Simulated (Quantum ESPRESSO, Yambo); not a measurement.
An input for Yambo 5.3.0 (LuBi2O4Cl (P4/mmm)):

```
HF_and_locXC
gw0
dyson
ppa
em1d
rim_cut
RandQpts= 1000000
RandGvec= 1 RL
EXXRLvcs= 92 Ry
VXCRLvcs= 368 Ry
Chimod= "HARTREE"
% BndsRnXp
 1 | 271 |
%
NGsBlkXp= 11.5 Ry
% LongDrXp
 1 | 1 | 1 |
%
% GbndRnge
 1 | 271 |
%
DysSolver= "n"
ExtendOut
PPAPntXp= 27.21138 eV
% QPkrange
 6 | 6 | 50 | 53 |
 1 | 1 | 50 | 53 |
%
GDamping= 1.0 eV
```

```sh
OMP_NUM_THREADS=1 mpirun -n 8 yambo -F gw7.in -J gw7,gw2_W -C gw7 > gw7.log
```

The stored states that it reads are on a 4×4×1 mesh. The structure is tetragonal, space group P4/mmm (No. 123). Conventional cell: a = 3.823 Å, b = 3.823 Å, c = 8.856 Å, α = 90.00°, β = 90.00°, γ = 90.00°. Lu has 8 O at 2.34 Å nearest. Nearest to Bi lie 4 O at 2.23 Å. Nearest to Cl lie 8 Bi at 3.33 Å. Nearest to O lie 2 Bi at 2.23 Å and 2 Lu at 2.34 Å. Farther neighbours and most contacts between anions are not listed.

Q: Estimate wall time and host memory on 8 MPI ranks of Arm Neoverse V1, shared host.

It took 67 s; on shared hardware allow 33 s to 2.2 min. Peak host memory was 7.5 GiB.

The screening grows as filled bands × empty bands × pairs of k points, times the square of the screening basis for the matrix.

[Paths, hosts, dates, memory and timing lines, banners, echoed tables and standing remarks are left out of the program output.]

[Logs are printed without paths, hosts, clocks, repeated set-up lines and the standing remarks that a program may print on its own settings, such as how far it seeks lower states.]

[Runs of the session that timed out or met a known fault of the program may be left out.]

[Hosts, paths, dates, database ids (printed as entryN), source tags and the programs' standing remarks are cut or masked in the printed files.]

[This study's Quantum ESPRESSO runs used version 7.5.]
